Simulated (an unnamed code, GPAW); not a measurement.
# Energy-loss spectra of CaH2O2 (model structure) at finite momentum

What would EELS show for CaH2O2 (model structure) at finite q? The structure is a model built here, which may or may not match a known phase. The cell is first relaxed with the unnamed code.

Main program and level: GPAW 26.7.0; DFT, RPBE, plane-wave PAW (GPAW data sets), scalar-relativistic, RPA, finite momentum transfer.

## (1) Set-up

The cell holds 5 atoms: 1 Ca, 2 O and 2 H. Cell: a = 3.444 Å, b = 3.444 Å, c = 32.502 Å, α = 90.0°, β = 90.0°, γ = 60.0°. All Mg replaced by Ca in a single layer of MgH2O2. Vacuum lies along c. The height across the vacuum is the one that the program set for its solve, not the one typed.

## (2) Relaxation

Spectra hang on bond lengths, so the cell is first brought to its minimum.

This step: DFT, RPBE, plane-wave PAW, default files, scalar-relativistic, relaxation (unnamed code).

Contents of input.yaml:

```yaml
crystal:
  lattice:
    - [3.4440059709, -5.0e-10, 0.0]
    - [1.72200299, 2.982596659, 0.0]
    - [0.0, 0.0, 19.9770838]
  atoms:
    - { symbol: Ca, position: [0.3333333333, 0.3333333333, 0.5] }
    - { symbol: O, position: [3.33333e-05, 3.33333e-05, 0.55723779] }
    - { symbol: O, position: [0.6666333333, 0.6666333333, 0.44276221] }
    - { symbol: H, position: [0.9717333333, 0.9717333333, 0.60890099] }
    - { symbol: H, position: [0.6949333333, 0.6949333333, 0.39109901] }
  periodic: [true, true, false]
kpoints:
  mp_grid: { grid: [8, 8, 1] }
scf:
  occupations: { method: fermi_dirac, width: 0.05 }
hamiltonian:
  xc: rpbe
output:
  forces: true
  stress: true
  write_density: true
  write_potential: true
  elf: true
  volumetric_format: npy
relax:
  f_tol: 0.02
  max_steps: 50
  cell: {}
```

Run with:

```
$ dft run input.yaml --threads 1 --pin off --max-ram 4096MiB --backend cpu --events-out ev --progress --plain --runs-dir out
```

Numbers of over 12 decimals in the logs are rounded to 6 here.

Log:

```text
[...]
cell:  # Å, volume = 383.0905 Å³
    - [3.689931, 0.00130305, 0]
    - [1.846094, 3.194922, 0]
    - [0, 0, 32.502097]
  atoms:
    - { symbol: Ca, position: [0.333333, 0.333333, 0.307320] }
    - { symbol: O, position: [0.000148375, 0.000148375, 0.342460] }
    - { symbol: O, position: [0.666518, 0.666518, 0.272180] }
    - { symbol: H, position: [1.000110, 1.000110, 0.372216] }
    - { symbol: H, position: [0.666557, 0.666557, 0.242423] }
[key lines of the parts left out:]
SCF converged after 7 iterations
Free energy (F): -2996.007806 eV
Fermi energy:    -3.027632 eV
P = ½ c Tr σ = 0.0271 N/m
```

The job ended after 47 s (1 thread of AMD EPYC 9R45, shared host; peak memory 0.61 GiB).

With the open boundary the program solves in a cell lengthened to 32.5 Å along the normal; volumes below are of that cell.

Relaxation path:

| step | energy less that of the first step (eV) | largest force component (eV/Å) | volume (Å³) |
| --- | --- | --- | --- |
| 1 | 0.0000 | 3.6812 | 333.86 |
| 2 | -0.4512 | 1.1141 | 359.24 |
| 3 | -0.4815 | 0.5666 | 377.04 |
| 4 | -0.4977 | 0.0852 | 375.27 |
| 5 | -0.5000 | 0.0087 | 374.52 |
| 6* | -0.5452 | 0.0017 | 374.52 |
| 7 | -0.5469 | 0.0568 | 379.73 |
| 8 | -0.5457 | 0.1022 | 383.21 |
| 9 | -0.5461 | 0.0013 | 383.09 |
| 10* | -0.5513 | 0.0015 | 383.09 |

Relaxation steps marked * repeat the geometry before them on a plane-wave basis chosen anew for their cell, so energy and pressure can jump there.

Forces are held to the 4 operations that the run works with; a distortion that breaks them can't arise in this run.

| cell as run | before | after | change |
| --- | --- | --- | --- |
| a (Å) | 3.444 | 3.690 | +7.1 % |
| b (Å) | 3.444 | 3.690 | +7.1 % |
| γ (°) | 60.00 | 59.96 | -0.1 % |

The atoms that moved most (Å, along periodic axes as changes of fractional coordinates times the final cell, across vacuum about the mean position):

| atom | dx | dy | dz | length |
| --- | --- | --- | --- | --- |
| H4 | 0.157 | 0.091 | -0.066 | 0.193 |
| H5 | -0.157 | -0.091 | 0.066 | 0.193 |

Final coordinates:

```
Ca O H
1.0
     3.68993    0.00130    0.00000
     1.84609    3.19492    0.00000
     0.00000    0.00000   32.50210
Ca O H
1 2 2
Direct
  0.33333 0.33333 0.30732
  0.00015 0.00015 0.34246
  0.66652 0.66652 0.27218
  0.00011 0.00011 0.37222
  0.66656 0.66656 0.24242
```

The relaxation ends with a largest force component of 0.0015 eV/Å.

## (3) Ground state

First the ground state: is it a metal or has it a gap?

This step: DFT, RPBE, plane-wave PAW (GPAW data sets), scalar-relativistic, ground state (GPAW 26.7.0).

The cell differs from the one that the last finished run ended in (c 32.502 → 19.977 Å).

Contents of gs.py:

```python
from ase import Atoms
from ase.dft.bandgap import bandgap
from gpaw import GPAW, PW, FermiDirac

atoms = Atoms(['Ca', 'O', 'O', 'H', 'H'],
              cell=[[3.689931028628, 0.001303049684, 0.000000000000],
                    [1.846093993800, 3.194922481067, 0.000000000000],
                    [0.000000000000, 0.000000000000, 19.977083800000]],
              scaled_positions=[[0.333333333333, 0.333333333333, 0.500000000000],
                                [0.000148375433, 0.000148375433, 0.557171623500],
                                [0.666518291233, 0.666518291233, 0.442828376500],
                                [0.000110016733, 0.000110016733, 0.605584618400],
                                [0.666556649933, 0.666556649933, 0.394415381600]],
              pbc=[True, True, False])
atoms.calc = GPAW(mode=PW(450), xc='RPBE', kpts={'size': (7, 7, 1), 'gamma': True},
                  occupations=FermiDirac(0.05), maxiter=150, txt='gs.txt')
print('energy (eV)', atoms.get_potential_energy())
print('Fermi level (eV)', atoms.calc.get_fermi_level())
print('valence electrons', atoms.calc.get_number_of_electrons())
print('gap (eV)', bandgap(atoms.calc, output=None)[0])
print('direct gap (eV)', bandgap(atoms.calc, direct=True, output=None)[0])
atoms.calc.write('gs.gpw')
```

Run with:

```
$ OMP_NUM_THREADS=1 python gs.py
```

Log:

```text
__  _  _
 | _ |_)|_||  |
 |__||  | ||/\| - 26.7.0

Versions:
  Python: 3.12.14
  ASE:    3.29.0
  Numpy:  2.5.5
  Scipy:  1.18.1
  Libxc:  7.0.0

Input parameters:
  mode=PW(ecut=450.000000),
  kpts=MonkhorstPack(size=(7, 7, 1), gamma=True),
  maxiter=150,
  occupations=Occupations(name='fermi-dirac', width=0.05, fixmagmom=False),
  xc=XC(name='RPBE')

Diagonalizing LCAO Hamiltonian
Converting LCAO to pw mode

       H
[...]
|          5 |       -20.141 |     2.000 |
[...]
|         13 |         0.484 |     0.000 |
|         14 |         1.394 |     0.000 |

Gap: 3.651 eV
Transition (v -> c):
  (s=0, k=0, n=11, [0.00, 0.00, 0.00]) -> (s=0, k=0, n=12, [0.00, 0.00, 0.00])
No difference between direct/indirect transitions
vacuum-level: 1.401  # V

--- standard output ---
energy (eV) -25.702510
Fermi level (eV) -2.463698
valence electrons 24.0
gap (eV) 3.651074
direct gap (eV) 3.651074
[key lines of the parts left out:]
Converged in 10 steps
Free energy:     -25.702510
dipole moment: (-20.249530, -11.691072, 0.000003)  # |e|*Ang
```

Read-outs, printed or worked out from the files:

* energy: -25.70 eV
* Fermi energy: -2.464 eV
* gap on the k-mesh: 3.651 eV
* direct gap on the mesh: 3.651 eV
* electrons: 24

There is a gap, 3.65 eV on this mesh (points off the mesh can give less).

## (4) Bands for the response

The response needs many more empty bands than the density does.

This step: DFT, RPBE, plane-wave PAW (GPAW data sets), scalar-relativistic, bands at fixed density (GPAW 26.7.0).

Contents of nscf.py:

```python
from ase.dft.bandgap import bandgap
from gpaw import GPAW, FermiDirac

calc = GPAW('gs.gpw').fixed_density(kpts={'size': (18, 18, 1), 'gamma': True}, nbands=65, convergence={'bands': 59},
                                    occupations=FermiDirac(0.001), txt='nscf.txt')
print('gap (eV)', bandgap(calc, output=None)[0])
print('direct gap (eV)', bandgap(calc, direct=True, output=None)[0])
print('top band over the Fermi level (eV)', min(calc.get_eigenvalues(kpt=k)[58] for k in range(len(calc.get_ibz_k_points()))) - calc.get_fermi_level())
calc.write('full.gpw', mode='all')
```

Run with:

```
$ OMP_NUM_THREADS=1 python nscf.py
```

Log:

```text
Diagonalizing LCAO Hamiltonian
Converting LCAO to pw mode
convergence criteria:
- Maximum integral of absolute [eigenst]ate change: 4e-08 eV^2 / valence electron
maximum number of iterations: 150

SCF iterations
|iter     |      energy | eigst |  dens |
|iter:   1||             | +3.67 |       |
|iter:   2||             | +2.30 |       |
|iter:   3||             | +1.12 |       |
[...]
|iter:  12||             | -6.66 |       |
|iter:  13||             | -7.21 |       |
|iter:  14||             | -7.60c|       |
SCF steps: 14
  __  _  _
 | _ |_)|_||  |
 |__||  | ||/\| - 26.7.0

Versions:
  Python: 3.12.14
  ASE:    3.29.0
  Numpy:  2.5.5
  Scipy:  1.18.1
  Libxc:  7.0.0

Input parameters:
  mode=PW(ecut=450.000000),
  convergence={'bands': 59},
  gpts=array([20, 20, 98]),
  kpts=MonkhorstPack(size=(18, 18, 1), gamma=True),
  maxiter=150,
  nbands=65,
  occupations=Occupations(name='fermi-dirac', width=0.001, fixmagmom=False),
  parallel={},
  xc=XC(name='RPBE')

--- standard output ---
gap (eV) 3.651074
direct gap (eV) 3.651074
top band over the Fermi level (eV) 19.963690
```

## (5) Loss at finite momentum

The inverse dielectric function at finite momentum is what electrons and inelastic X-rays measure.

This step: DFT, RPBE, plane-wave PAW (GPAW data sets), scalar-relativistic, RPA, finite momentum transfer (GPAW 26.7.0).

Contents of eels.py:

```python
import numpy as np
from gpaw.response.df import DielectricFunction

df = DielectricFunction('full.gpw', frequencies={'type': 'nonlinear', 'domega0': 0.03, 'omega2': 8},
                        ecut=50,
                        eta=0.1,
                        nbands=59,
                        truncation='2D',
                        txt='df.txt')
for i, q_c in enumerate([[0.0555555556, 0.0000000000, 0.0000000000], [0.1111111111, 0.0000000000, 0.0000000000], [0.2222222222, 0.0000000000, 0.0000000000], [0.3333333333, 0.0000000000, 0.0000000000], [0.5000000000, 0.0000000000, 0.0000000000]]):
    df.get_eels_spectrum(xc='RPA', q_c=np.array(q_c), filename=f'eels_{i}.csv')
```

Run with:

```
$ OMP_NUM_THREADS=1 python eels.py
```

Log:

```text
Using integrator: PointIntegrator
NonLinearFrequencyDescriptor(from 0.000 to 60.499 eV, 489 points)
Nonperiodic BCs:  [False False  True]
Using integrator: PointIntegrator
NonLinearFrequencyDescriptor(from 0.000 to 60.499 eV, 489 points)
Nonperiodic BCs:  [False False  True]

Calculating chi0 body with:
    Ground state adapter containing:
    Number of spins: 1
    Number of kpoints: 324
    Number of irreducible kpoints: 91
    Number of completely occupied states: 12
    Number of partially occupied states: 12

    Linear response parametrization:
    q_c: [0.0555555556, 0.0, 0.0]
    Number of frequency points: 489
    Planewave cutoff: 50.0
    Number of bands: 59
    Number of planewaves: 179
    Broadening (eta): 0.1

Integrating chi0 body.

Symmetries of q_c:
    Direct symmetries (Uq -> q): 1
    Indirect symmetries (TUq -> q): 0
In total 1 allowed symmetries.

  ( 1  0  0)
  ( 0  1  0)
  ( 0  0  1)

324 groups of equivalent kpoints. 0.0% reduction.

Integral kind: spectral function
```

Numbers from this step:

* centre of weight of the strongest loss peak in the window: 10.34 eV

The loss function −Im 1/ε(q,E) has structure finer than the step of the table below, so its rows give means over 1 eV, whole bins alone (the curve runs from 0 to 19.9 eV). Peaks (eV: height): q = 0.11 Å⁻¹ 10.4: 0.741, 14.0: 0.343; q = 0.22 Å⁻¹ 10.5: 0.565, 14.0: 0.312; q = 0.44 Å⁻¹ 10.7: 0.338, 14.2: 0.269, 19.2: 0.174; q = 0.66 Å⁻¹ 8.4: 0.115, 11.2: 0.226, 14.3: 0.221, 19.1: 0.162; q = 0.98 Å⁻¹ 8.6: 0.106, 11.3: 0.168, 14.3: 0.159, 19.3: 0.144.

The momentum lies along (0.87, -0.50, 0.00); shown as far as the bands summed reach, 20 eV; for a sheet the height is as the program scales it. The loss function −Im 1/ε(q,E) by energy loss; means over each step:

| energy loss (eV) | q = 0.11 Å⁻¹ | q = 0.22 Å⁻¹ | q = 0.44 Å⁻¹ | q = 0.66 Å⁻¹ | q = 0.98 Å⁻¹ |
| --- | --- | --- | --- | --- | --- |
| 1 | 6.8e-4 | 4.8e-4 | 3.1e-4 | 2.2e-4 | 1.5e-4 |
| 2 | 0.00169 | 0.00119 | 7.3e-4 | 5.1e-4 | 3.3e-4 |
| 3 | 0.00572 | 0.00350 | 0.00171 | 0.00104 | 6.1e-4 |
| 4 | 0.0680 | 0.0454 | 0.0221 | 0.00620 | 0.00225 |
| 5 | 0.0778 | 0.0563 | 0.0416 | 0.0361 | 0.0161 |
| 6 | 0.0758 | 0.0522 | 0.0359 | 0.0299 | 0.0241 |
| 7 | 0.149 | 0.0926 | 0.0506 | 0.0337 | 0.0250 |
| 8 | 0.276 | 0.186 | 0.119 | 0.0881 | 0.0565 |
| 9 | 0.271 | 0.183 | 0.115 | 0.0898 | 0.0751 |
| 10 | 0.515 | 0.331 | 0.176 | 0.110 | 0.0641 |
| 11 | 0.401 | 0.379 | 0.282 | 0.212 | 0.135 |
| 12 | 0.282 | 0.267 | 0.224 | 0.184 | 0.129 |
| 13 | 0.237 | 0.213 | 0.172 | 0.144 | 0.113 |
| 14 | 0.291 | 0.273 | 0.221 | 0.175 | 0.124 |
| 15 | 0.216 | 0.220 | 0.206 | 0.180 | 0.138 |
| 16 | 0.174 | 0.178 | 0.171 | 0.156 | 0.127 |
| 17 | 0.158 | 0.155 | 0.145 | 0.135 | 0.112 |
| 18 | 0.163 | 0.156 | 0.141 | 0.125 | 0.104 |
| 19 | 0.180 | 0.178 | 0.167 | 0.156 | 0.136 |

## (6) What came out

| Quantity | Value |
| --- | --- |
| centre of weight of the strongest loss peak in the window (loss at finite momentum, q = 0.11 per Å) | 10.3 eV |

In words: At q = 0.11 Å⁻¹ the loss function has distinct maxima near 8.1 eV, 10.4 eV, 13.9 eV and 18.8 eV. Heights and fine structure depend on the k-mesh and the broadening typed. The window ends at 20 eV, and stronger loss can lie above it. Excitons are missing, and the RPBE gap sets the onset of loss too low as a rule.

[Machine, clock and banner lines and Python warnings are left out of the logs.]

[Logs are printed without paths, hosts, clocks, repeated set-up lines and the standing remarks that a program may print on its own settings, such as how far it seeks lower states.]

[Hosts, paths, dates, database ids (printed as entryN), source tags and the programs' standing remarks are cut or masked in the printed files.]
